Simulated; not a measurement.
# V_Ce in CeO2 (Fm-3m), charge −3, part 2 of 2

One charge state (−3) of a vacancy in CeO2 (Fm-3m), run in a cell of 81 host atoms with 1 Ce taken out.

Plane-wave PAW DFT, PBEsol+U (5 eV); relaxation and single points of a defect supercell at fixed charge in a uniform background.

So far: The starting structure; Relaxation, PBEsol+U (5 eV).

In doubt: a part-filled 4f shell, where there is one, can sit in one of many states (step 3), so energies may not be the lowest and differences between runs may mislead; derivatives with an open 4f shell can jump between states (step 3), which bears on forces and vibrations.

### Step 3. Single point on the relaxed structure

Level of this step: plane-wave PAW DFT, PBEsol+U; single point of a supercell at fixed charge in a uniform background; PAW set soft_1.

The energy is taken again at one point at (¼, ¼, ¼), on the same structure. This run also reports how far each state near the gap is spread, and the spin density at the nuclei.

The sampling is now one point at (¼, ¼, ¼).

The input, qm3_M1.semi/input.yaml:

```yaml
crystal:
  checkpoint: "../qm3_M1.relax.run"
  host: checkpoint
total_charge: -3
basis:
  ecutwfc: 420
  xc_grid: 2
hamiltonian:
  xc: pbesol
  hubbard:
    sites: [{ species: Ce, l: f, u_eff: 5.0 }]
    projectors: ortho-atomic
  pseudopotentials: { kind: paw, paw: { folder: soft_1 }, xc_functional: pbe }
kpoints:
  mp_grid: { grid: [1, 1, 1], shift: [0.25, 0.25, 0.25] }
magnetization:
  spin_polarized: true
  initial_magnetization: 1
  spin_locking: { lock_magnetization: hard }
scf:
  occupations: { method: fermi_dirac, width: 0.01 }
  max_iter: 80
output:
  forces: true
  charged_corrections:
    epsilon: 6.59
    static_epsilon: 24.95
    defect_position: [0.666667, 0.333333, 0.666667]
  eigenvalues: true
  eigenstates: { localisation: true }
  populations: true
  efg: {}
  write_density: true
  write_potential: true
  volumetric_format: npy
checkpoint:
  read: "../qm3_M1.relax.run"
  write: "../qm3_M1.semi.run"
  compress: false
  write_wavefunctions: false
  write_every: 100000
```

Started as:

```bash
$ dft run input.yaml --threads 4 --pin off --max-ram 17899MiB --backend cpu --events-out ev --progress --plain --runs-dir out
```

Numbers of over 12 decimals in the logs are rounded to 6 here.

The log of the run:

```text
[...]
crystal.checkpoint: the structure is that of <dir>, a `relax` run, at its step 6: its result, under pbesol at a charge of -3 e; 80 atoms read, 0 with a starting moment; crystal.structure_sha256 for this input is
band count auto-derived: 543, from the close of a first SCF at 400 (N_el = 639.0; filled up to band 320; 400 by the electrons, moments and atoms)
Ce: output.efg is read without spin–orbit coupling, which moves field gradients at and beside such atoms by some per cent and up to a factor of two; PAW files take it under magnetization.noncollinear and magnetization.spin_orbit
[...]
Crystal: 80 atoms, lattice volume = 1071.335 Å³
Basis set: ecut = 420 eV, 20875 PW (Γ), exchange–correlation on 160×160×160 points (8 copies of the dense FFT grid, shifted against one another)
Bands: 400, of which v1, the nominal top of the filled ones, is band 320 counted from 1 (319 counted from 0)
Symmetry: 1 space group operations
[...]
k-points: 1
[...]
Starting moments: Σ|m| = 1 μB on 80 of 80 sites; this step starts from the density that it was given
[...]
SCF iter  13: F=-198939.975844 eV  HF=-198939.975844 eV  |F-HF|=1.63e-8  |Δ(HF+E_count)|=   4.38e-8  Δρ=1.69e-6 (↑5.64e-7 ↓1.69e-6)  dr2=6.09e-8  dr2_m=5.66e-9  M=1.000 μB ∫|m|=1.308 μB  ethr=1.56e-11  ⟨swp⟩=2.0  Hψ=2294  notcnv=0
SCF 1, on 400 bands, converged in 13 iterations: F = -198939.975844 eV; the run's SCF on all bands comes behind
[...]
The result of the SCF on 400 bands, without a stress, told ahead of the SCF on all bands, whose result is the run's:
SCF converged after 13 iterations
Stability checked in part: among states of this total moment the steps that led to this state did not find it unstable. No probe was made; neither looks for a lower state of another moment (fixed_total_moment; see scf.lower_state_search)
Magnetization: 1.0000 μB (320.0000 up, 319.0000 down)
Absolute magnetization: 1.3212 μB (∫|ρ↑−ρ↓|, with the PAW one-centre terms)
[...]
Per-site moments (μB) at R_I (Å): [(0.000885564, 0.956018), (-2.58957580194096e-5, 0.963330), (0.010093, 0.965619), [... 77 left out ...]
Free energy (F): -198939.975844 eV
[...]
Internal energy: -198939.975275 eV  (E = F + TS)
E sigma→0 (E₀):  -198939.975559 eV
Entropy (-TS):   -0.000569 eV (-0.007 meV/atom)
Fermi energy:    10.581383 (↑ 11.642491, ↓ 10.581383) eV
[...]
--- Forces (eV/Å), atoms counted from 1 ---
  atom   1  Ce    -0.00943065     0.01960242    -0.00500019
  atom   2  O     -0.00289086    -0.00099711    -0.00351662
  [... 4 atoms left out ...]
  atom   7  Ce     0.01336593    -0.01692035    -0.00804966
  [... 8 atoms left out ...]
  atom  16  Ce    -0.02139920    -0.00099120    -0.00127945
  [... 16 atoms left out ...]
  atom  33  O     -0.00423708    -0.00365359    -0.00331392
  [... 2 atoms left out ...]
  atom  36  O      0.01152559     0.01312123     0.00776627
  [... 5 atoms left out ...]
  atom  42  O      0.00733226     0.01103202     0.01227684
  [... 1 atom left out ...]
  atom  44  O      0.00015838    -0.01646578    -0.01692246
  [... 15 atoms left out ...]
  atom  60  O      0.01373089     0.00597109     0.00857158
  [... 1 atom left out ...]
  atom  62  O     -0.01084454    -0.00540576    -0.00730462
  [... 5 atoms left out ...]
  atom  68  O     -0.00791016    -0.00625665    -0.00813728
  [... 1 atom left out ...]
  atom  70  O     -0.00780630    -0.00532489    -0.00422585
  [... 10 atoms left out ...]
  max |Σ_I F_I| component: 1.35e-4 eV/Å
--- PAW observables at the nuclei: V_zz in 10²¹ V/m², potentials from the cell's mean, atoms counted from 1 ---
  [... 12 lines on atoms farther from the defect left out ...]
  atom   7  Ce V_zz =    +4.026796   η = 0.7228   by run symmetry: allowed
            electrostatic potential = -10133.859438 V   contact ρ = 2651160.330432 e/Å³   contact ρ_s (e/Å³): all electrons -0.038862, valence -0.108708
  [... 16 lines on atoms farther from the defect left out ...]
  atom  16  Ce V_zz =    +3.998705   η = 0.6718   by run symmetry: allowed
[...]
atom  33  O  V_zz =    +2.440318   η = 0.0027   by run symmetry: allowed
[...]
atom  36  O  V_zz =    +1.999900   η = 0.0206   by run symmetry: allowed
[...]
atom  42  O  V_zz =    +1.949336   η = 0.0223   by run symmetry: allowed
[...]
atom  44  O  V_zz =    +2.452923   η = 0.0181   by run symmetry: allowed
[...]
atom  60  O  V_zz =    +1.460693   η = 0.0248   by run symmetry: allowed
[...]
atom  62  O  V_zz =    +1.901681   η = 0.0225   by run symmetry: allowed
[...]
atom  68  O  V_zz =    +1.796010   η = 0.0217   by run symmetry: allowed
[...]
atom  70  O  V_zz =    +1.691729   η = 0.0023   by run symmetry: allowed
[...]
--- Charged-cell corrections in eV (Makov–Payne, q = -3.000 e, ε = 6.590 of the electrons, 24.950 with the ions) ---
[...]
E_corr1          = +2.775514  (monopole, q²α_M/2εL)
  F Makov-Payne    = n/a  (the rows are of the electrons' constant alone; dft place-levels tells what screens the charge)
[...]
--- Band table (eV) ---
[...]
Bands: 543, of which v1, the nominal top of the filled ones, is band 320 counted from 1 (319 counted from 0)
[...]
SCF iter   4: F=-198939.975844 eV  HF=-198939.975844 eV  |F-HF|=4.34e-9  |Δ(HF+E_count)|=   1.53e-8  Δρ=5.54e-7 (↑5.10e-7 ↓5.54e-7)  dr2=1.48e-8  dr2_m=1.55e-10  M=1.000 μB ∫|m|=1.308 μB  ethr=1.49e-12  ⟨swp⟩=6.0  Hψ=5032  notcnv=0
SCF 2 converged in 4 iterations: F = -198939.975844 eV  dr2 = 1.48e-8
SCF converged after 17 iterations (13 of them on 400 bands)
[...]
Magnetization: 1.0000 μB (320.0000 up, 319.0000 down)
Absolute magnetization: 1.3212 μB (∫|ρ↑−ρ↓|, with the PAW one-centre terms)
[...]
Per-site moments (μB) at R_I (Å): [(0.000884862, 0.956018), (-2.569484996959059e-5, 0.963330), (0.010093, 0.965619), [... 77 left out ...]
Free energy (F): -198939.975844 eV
[...]
Internal energy: -198939.975275 eV  (E = F + TS)
E sigma→0 (E₀):  -198939.975559 eV
Entropy (-TS):   -0.000568 eV (-0.007 meV/atom)
Fermi energy:    10.581382 (↑ 11.642488, ↓ 10.581382) eV
[...]
--- Forces (eV/Å), atoms counted from 1 ---
  atom   1  Ce    -0.00943184     0.01956902    -0.00499152
  atom   2  O     -0.00289207    -0.00099289    -0.00351451
  [... 4 atoms left out ...]
  atom   7  Ce     0.01346620    -0.01701342    -0.00797073
  [... 8 atoms left out ...]
  atom  16  Ce    -0.02142732    -0.00112035    -0.00141000
  [... 16 atoms left out ...]
  atom  33  O     -0.00418835    -0.00364820    -0.00330363
  [... 2 atoms left out ...]
  atom  36  O      0.01153525     0.01309025     0.00774465
  [... 5 atoms left out ...]
  atom  42  O      0.00733314     0.01101439     0.01224217
  [... 1 atom left out ...]
  atom  44  O      0.00011367    -0.01643824    -0.01689018
  [... 15 atoms left out ...]
  atom  60  O      0.01368751     0.00599859     0.00860421
  [... 1 atom left out ...]
  atom  62  O     -0.01085085    -0.00541398    -0.00734135
  [... 5 atoms left out ...]
  atom  68  O     -0.00790807    -0.00628926    -0.00814923
  [... 1 atom left out ...]
  atom  70  O     -0.00776061    -0.00531358    -0.00420993
  [... 10 atoms left out ...]
  max |Σ_I F_I| component: 2.02e-5 eV/Å
[...]
atom   7  Ce V_zz =    +4.026861   η = 0.7229   by run symmetry: allowed
[...]
atom  16  Ce V_zz =    +3.998760   η = 0.6718   by run symmetry: allowed
[...]
atom  33  O  V_zz =    +2.441024   η = 0.0027   by run symmetry: allowed
[...]
atom  36  O  V_zz =    +1.999987   η = 0.0206   by run symmetry: allowed
[...]
atom  42  O  V_zz =    +1.949601   η = 0.0223   by run symmetry: allowed
[...]
atom  44  O  V_zz =    +2.454145   η = 0.0181   by run symmetry: allowed
[...]
atom  60  O  V_zz =    +1.459800   η = 0.0248   by run symmetry: allowed
[...]
atom  62  O  V_zz =    +1.901406   η = 0.0225   by run symmetry: allowed
[...]
atom  68  O  V_zz =    +1.795898   η = 0.0217   by run symmetry: allowed
[...]
atom  70  O  V_zz =    +1.691048   η = 0.0023   by run symmetry: allowed
[...]
E_corr1          = +2.775514  (monopole, q²α_M/2εL)
[...]
--- Band table (eV) ---
  [... further k-points left out ...]
Occupation matrices written to <dir>
--- Löwdin populations: 80 sites ---
  site symbol       q [e]    m [muB]
     0     Ce     11.0904     0.0015
     1      O      6.4759    -0.0000
  [... 4 atoms left out ...]
     6     Ce     11.0622    -0.0129
  [... 8 atoms left out ...]
    15     Ce     11.0660    -0.0117
  [... 16 atoms left out ...]
    32      O      6.4184     0.1452
  [... 2 atoms left out ...]
    35      O      6.4236     0.1281
  [... 5 atoms left out ...]
    41      O      6.4239     0.1262
  [... 1 atom left out ...]
    43      O      6.4216     0.1471
  [... 15 atoms left out ...]
    59      O      6.4262     0.1057
  [... 1 atom left out ...]
    61      O      6.4242     0.1240
  [... 5 atoms left out ...]
    67      O      6.4245     0.1195
  [... 1 atom left out ...]
    69      O      6.4219     0.1142
  [... 10 atoms left out ...]
  spilling = 0.002473 (of n_electrons = 639.000000)
```

Elapsed: 5.1 min, on 4 threads of Arm Neoverse V2, shared host; peak memory 5.5 GiB.

The column dr2 measures how far the density is from self-consistency, as an energy; F and HF (Harris–Foulkes) agree once it is small.

Under PBEsol+U (5 eV) at one point at (¼, ¼, ¼) the largest force component on this structure is 0.03 eV/Å.

States next to the filling edge at the first k-point, on the run's own zero (eigenstates.tsv). The participation number counts the atoms that a state is spread over, of 80; bands count from 0.

| spin | band | energy (eV) | occupation | participation | largest share on | share |
| --- | --- | --- | --- | --- | --- | --- |
| down | 313 | 10.343 | 1.00 | 33.8 | O70 | 0.08 |
| down | 314 | 10.398 | 1.00 | 54.6 | O68 | 0.04 |
| down | 315 | 10.398 | 1.00 | 54.5 | O42 | 0.04 |
| down | 316 | 10.509 | 1.00 | 21.0 | O68 | 0.13 |
| down | 317 | 10.510 | 1.00 | 21.1 | O62 | 0.11 |
| down | 318 | 10.522 | 1.00 | 23.3 | O70 | 0.12 |
| down | 319 | 10.636 | 0.00 | 12.8 | O44 | 0.11 |
| down | 320 | 12.855 | 0.00 | 24.3 | Ce10 | 0.06 |
| down | 321 | 12.873 | 0.00 | 23.3 | Ce40 | 0.07 |
| down | 322 | 12.878 | 0.00 | 20.6 | Ce19 | 0.10 |
| down | 323 | 12.893 | 0.00 | 19.3 | Ce25 | 0.07 |
| up | 314 | 10.340 | 1.00 | 22.0 | O44 | 0.14 |
| up | 315 | 10.345 | 1.00 | 42.5 | O42 | 0.06 |
| up | 316 | 10.353 | 1.00 | 18.4 | O60 | 0.14 |
| up | 317 | 10.410 | 1.00 | 50.2 | O68 | 0.05 |
| up | 318 | 10.411 | 1.00 | 49.6 | O60 | 0.06 |
| up | 319 | 10.430 | 1.00 | 38.9 | O70 | 0.09 |
| up | 320 | 12.855 | 0.00 | 24.4 | Ce58 | 0.06 |
| up | 321 | 12.874 | 0.00 | 24.1 | Ce40 | 0.06 |
| up | 322 | 12.879 | 0.00 | 19.7 | Ce19 | 0.09 |
| up | 323 | 12.896 | 0.00 | 17.9 | Ce25 | 0.09 |
| up | 324 | 12.896 | 0.00 | 17.9 | Ce40 | 0.09 |

Under PBEsol+U (5 eV) at one point at (¼, ¼, ¼), the highest filled state is spin down, spread over 23 of 80 atoms, and the lowest empty one, 0.11 eV above it, is spin down, spread over 13 of 80 atoms.

Valence electrons by atom (Löwdin), nearest atoms first, with the excess over far atoms of the same element, which can also hold differences between inequivalent host sites (the log counts sites from 0):

| atom | distance from the centre (Å) | electrons | excess |
| --- | --- | --- | --- |
| O44 | 2.53 | 6.422 | -0.062 |
| O33 | 2.53 | 6.418 | -0.065 |
| O36 | 2.54 | 6.424 | -0.060 |
| O62 | 2.54 | 6.424 | -0.059 |
| O42 | 2.54 | 6.424 | -0.059 |
| O68 | 2.54 | 6.424 | -0.059 |
| O60 | 2.54 | 6.426 | -0.057 |
| O70 | 2.54 | 6.422 | -0.061 |

The largest moments in the atoms' spheres: O44 0.13, O33 0.13, O36 0.11, O42 0.11, O62 0.11, O68 0.11 μB.

Isotropic hyperfine couplings from the contact spin densities (Fermi contact term with core polarisation, no dipolar part), the largest:

| atom | isotope | distance from the centre (Å) | contact spin density (e/Å³) | A (MHz) |
| --- | --- | --- | --- | --- |
| O44 | 17O | 2.53 | 0.105 | -9.4 |
| O33 | 17O | 2.53 | 0.0969 | -8.7 |
| O36 | 17O | 2.54 | 0.0944 | -8.5 |
| O42 | 17O | 2.54 | 0.0928 | -8.3 |
| O62 | 17O | 2.54 | 0.0912 | -8.2 |
| O68 | 17O | 2.54 | 0.0889 | -8.0 |
| O60 | 17O | 2.54 | 0.0809 | -7.3 |
| O70 | 17O | 2.54 | 0.0783 | -7.0 |
| O24 | 17O | 5.90 | 0.0136 | -1.2 |
| O3 | 17O | 5.90 | 0.0135 | -1.2 |

Spin density in the ac plane at fractional y = 0.333, through the centre, with atoms of Ce within 0.45 Å of it.

Ten even steps from '_' (-8.73 × 1e-3 e/Å³) to '@' (9.25 × 1e-3 e/Å³), each cell a mean:
```
================++++--__..--============--..::==++==============
============++========------======++======----==========++======
============++++================++%%%%**================++++====
==================================**%%##++======================
==========================++##**====++++++==++****++============
======++++======++++======++@@@@**++==========**%%%%++========++
========++==========----====++##**++==========++++**++==========
..--==============::____::--================================::..
::--==============--::..::----====++++==============++++====--::
==++++======++++======++========++%%%%**==========++++##**======
============++++++================##@@%%++==========++##%%**====
++==================================++**++==++****++==++++++==++
==========================++++================**%%##++==========
==========================++++++========--====++**##++==========
========================================::::--==============--::
..==++==============================++++::__..======++======--..
::::====================================--..::==================
==========++++==================================++============++
==========++++++++==================++++========================
============++++++==================++++========================
====++++++====================================++++++============
======++++++====================================++++============
==================----++============++++----====================
==================::__..--======++======::__::==================
```
Columns run along a (11.5 Å), rows up along c (11.5 Å). Atoms in or near the plane, at fractional coordinates: Ce at (0.00, 0.00), Ce at (0.00, 0.34), Ce at (0.00, 0.67), Ce at (0.34, 0.00), Ce at (0.33, 0.33), Ce at (0.34, 0.67), Ce at (0.67, 0.00), Ce at (0.67, 0.34).

Electrostatic potential energy in the ac plane at fractional y = 0.333, through the centre, with atoms of Ce within 0.45 Å of it. With pseudopotentials it is smooth inside the atoms' cores, unlike the true potential.

Ten even steps from '0' (-32 eV) to '9' (19 eV), each cell a mean:
```
00158998520002689874100137898630
21257888863113588887521247898874
76678888887656789999876567898888
98888998899888899999999888999899
89889988888888999999999998988888
68888886544688999999999999987544
14789985210247899999999999986310
00378986300014799999999999997300
00258998520002689999999999998620
21258888863213589999999999999874
76678888888666788999999999999888
98889998899888899989999999999889
89989988888898899887889999998878
67888886445688888754457888987544
13689985200247898741002588986310
00378986200014799851000258987300
00258998520002689874100137898630
22358888863223688888532247898874
76678988887666788888876678898888
98889998899888899989998888999899
89889988888898899888889988988888
67888887545688888864457888887544
13689985210247898741013688986310
00378986300014799851000268987400
```
Columns run along a (11.5 Å; values clipped at the 3rd and 97th percentile), rows up along c (11.5 Å). Atoms in or near the plane, at fractional coordinates: Ce at (0.00, 0.00), Ce at (0.00, 0.34), Ce at (0.00, 0.67), Ce at (0.34, 0.00), Ce at (0.33, 0.33), Ce at (0.34, 0.67), Ce at (0.67, 0.00), Ce at (0.67, 0.34).

Valence density in the ac plane at fractional y = 0.333, through the centre, with atoms of Ce within 0.45 Å of it. It is the smooth field of the valence electrons, not physical close to the nuclei.

Values in e/Å³, 13 rows by 16 columns, each cell a mean:
```
1.9 1.2 0.3 0.3 0.8 1.8 1.7 0.5 0.4 0.6 1.6 1.9 0.7 0.3 0.4 1.2
0.4 0.4 0.2 0.5 0.4 0.4 0.5 0.2 0.3 0.3 0.2 0.5 0.4 0.3 0.6 0.3
0.2 0.6 0.4 0.2 0.4 0.3 0.5 0.3 0.1 0.1 0.1 0.2 0.5 0.3 0.3 0.4
1.3 0.4 0.4 0.4 1.6 1.6 0.7 0.3 0.1 0.0 0.0 0.0 0.2 0.3 0.8 1.8
2.0 1.0 0.2 0.3 1.2 2.0 1.7 0.3 0.1 0.0 0.0 0.0 0.0 0.1 0.4 1.7
0.9 0.6 0.3 0.6 0.4 0.7 0.9 0.4 0.4 0.3 0.0 0.0 0.0 0.2 0.5 0.5
0.2 0.4 0.3 0.3 0.4 0.2 0.4 0.3 0.3 0.4 0.2 0.1 0.2 0.1 0.3 0.3
0.8 0.4 0.5 0.4 1.2 1.1 0.5 0.5 0.3 1.0 1.3 0.6 0.5 0.4 0.7 1.4
2.0 0.9 0.2 0.3 1.6 2.0 1.4 0.3 0.2 1.0 2.0 1.9 0.5 0.2 0.6 2.0
1.4 0.9 0.3 0.5 0.5 1.3 1.3 0.4 0.5 0.5 0.9 1.4 0.6 0.3 0.4 0.7
0.2 0.3 0.2 0.4 0.4 0.2 0.4 0.2 0.3 0.5 0.2 0.3 0.3 0.2 0.5 0.3
0.4 0.6 0.5 0.3 0.7 0.5 0.4 0.5 0.3 0.5 0.6 0.4 0.6 0.3 0.4 0.7
1.8 0.6 0.3 0.4 1.7 1.9 1.0 0.3 0.3 1.3 2.0 1.4 0.4 0.2 0.7 2.0
```
Columns run along a (11.5 Å), rows up along c (11.5 Å). Atoms in or near the plane, at fractional coordinates: Ce at (0.00, 0.00), Ce at (0.00, 0.34), Ce at (0.00, 0.67), Ce at (0.34, 0.00), Ce at (0.33, 0.33), Ce at (0.34, 0.67), Ce at (0.67, 0.00), Ce at (0.67, 0.34).

From the caveats of place-levels on the PBEsol+U (5 eV) run of this state at one point at (¼, ¼, ¼), each cut to its opening words:

- charge −3 (1 μB): how wide its charge is, is not read beside other atoms or cores, and a band state would take no correction

### Step 4. Results

| Item | Value |
| --- | --- |
| charge | −3 |
| total moment | 1.00 μB, locked in the input |
| energy gained in the first finished relaxation of this state as set up | 2.92 eV, from the randomly displaced start |
| largest displacement from the ideal sites | 0.20 Å |
| atoms nearest to the centre | O 2.53, O 2.53, O 2.54, O 2.54, O 2.54, O 2.54, O 2.54, O 2.54 Å |
| correction by place-levels, image charge and alignment (PBEsol+U (5 eV)) | 2.05 eV |
| highest filled state at the first k-point | spin down, spread over 23 of 80 atoms |
| lowest empty state at the first k-point | 0.11 eV above it, spin down, spread over 13 of 80 atoms |
| largest moment in an atom's sphere | 0.13 μB on O44, 2.5 Å from the centre; 1 other comes within a tenth of that |
| largest contact hyperfine coupling | -9.4 MHz (17O, O44) |

What this shows: At charge −3 the cell relaxes by 2.92 eV from its start (a figure that depends in part on that start) in its first finished relaxation; after the last one (PBEsol+U (5 eV)) atoms stand up to 0.20 Å from the ideal sites; at the first k-point the highest filled state is spread over 23 of 80 atoms and the lowest empty one lies 0.11 eV above it. place-levels (PBEsol+U (5 eV)) holds charge −3 at 1 μB, and puts (−2/−3) at 0.34 eV and (−3/−4) at 0.51 eV above the valence top, with a gap of 2.29 eV. The energy fell by 2.923 eV from the randomly displaced start; against the sites as typed, O70 ends farthest off, by 0.20 Å. Keep in mind: one k-point off the zone centre stands for the whole zone; gap and trapping depend on the U chosen (Ce f 5.0 eV); spin–orbit coupling, which can matter with heavy atoms, is left out.

[Logs are printed without paths, hosts, clocks, repeated set-up lines and the standing remarks that a program may print on its own settings, such as how far it seeks lower states.]

[Hosts, paths, dates, database ids (printed as entryN), source tags and the programs' standing remarks are cut or masked in the printed files.]

[A defect's name tells the site on which it was built; relaxed atoms can leave that site.]

[For some hosts the program warned that the k-mesh of the response run may be too coarse for force constants and the static dielectric constant; such warnings are not shown here.]
